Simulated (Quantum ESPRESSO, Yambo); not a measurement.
HfS2 (P-3m1), treated twice.

The structure is trigonal, space group P-3m1 (No. 164). Conventional cell: a = 3.635 Å, b = 3.635 Å, c = 5.850 Å, α = 90.00°, β = 90.00°, γ = 120.00°. Nearest to Hf lie 6 S at 2.55 Å. S has 3 Hf at 2.55 Å nearest. Farther neighbours and most contacts between anions are not listed.

```xyz
3
Lattice="3.6350 0.0000 0.0000 -1.8175 3.1480 0.0000 0.0000 0.0000 5.8500" Properties=species:S:1:pos:R:3 pbc="T T T"
Hf    0.0000    0.0000    0.0000
S     1.8175    1.0493    4.4073
S     0.0000    2.0987    1.4427
```

Geometry: measured lattice (from a paper); atoms relaxed with PBE; the structure entry is the Materials Project's. The runs that relaxed it are not among those shown. Spin-orbit coupling is left out unless a run names it.

The first (Yambo, G0W0 on PBE, norm-conserving files, 6×6×4 mesh, 125 bands, screening to 136.1 eV, Godby-Needs plasmon pole) moved the gap on the mesh from 1.02 eV to 2.14 eV.

What gap does the second give (Yambo, one-shot COHSEX on PBE, norm-conserving files, 6×6×4 mesh, 125 bands, screening to 136.1 eV, static)?

2.77 eV, that is +0.63 eV from the first. The static limit lacks the factor Z and usually overshoots.

In the one-shot COHSEX run levels were corrected at 3 k points alone, so a gap called «on the mesh» is the least over those, and an edge elsewhere would be missed.

The many-body steps are scalar-relativistic: spin-orbit coupling is not in them.

Wall times in the study that this comes from, which may hold more runs than are used here (PBE, HfS2, 3 atoms, k-mesh 6×6×4, cutoff 50 Ry), all on 4 MPI ranks of Intel Xeon Platinum 8259CL at 2.50GHz (Skylake/Cascade Lake), shared host:

| program | run | bands | wall time |
| --- | --- | --- | --- |
| Quantum ESPRESSO's pw.x | SCF | – | 8.7 s |
| Quantum ESPRESSO's pw.x | states at fixed density | 291 | 88 s |

Each time is that of one step. Some steps read the files of earlier runs, which need not all be listed here.

[Paths, hosts, dates, memory and timing lines, banners, echoed tables and standing remarks are left out of the program output.]

[Logs are printed without paths, hosts, clocks, repeated set-up lines and the standing remarks that a program may print on its own settings, such as how far it seeks lower states.]

[Runs of the session that timed out or met a known fault of the program may be left out.]

[Hosts, paths, dates, database ids (printed as entryN), source tags and the programs' standing remarks are cut or masked in the printed files.]

[This study's Quantum ESPRESSO runs used version 7.5.]
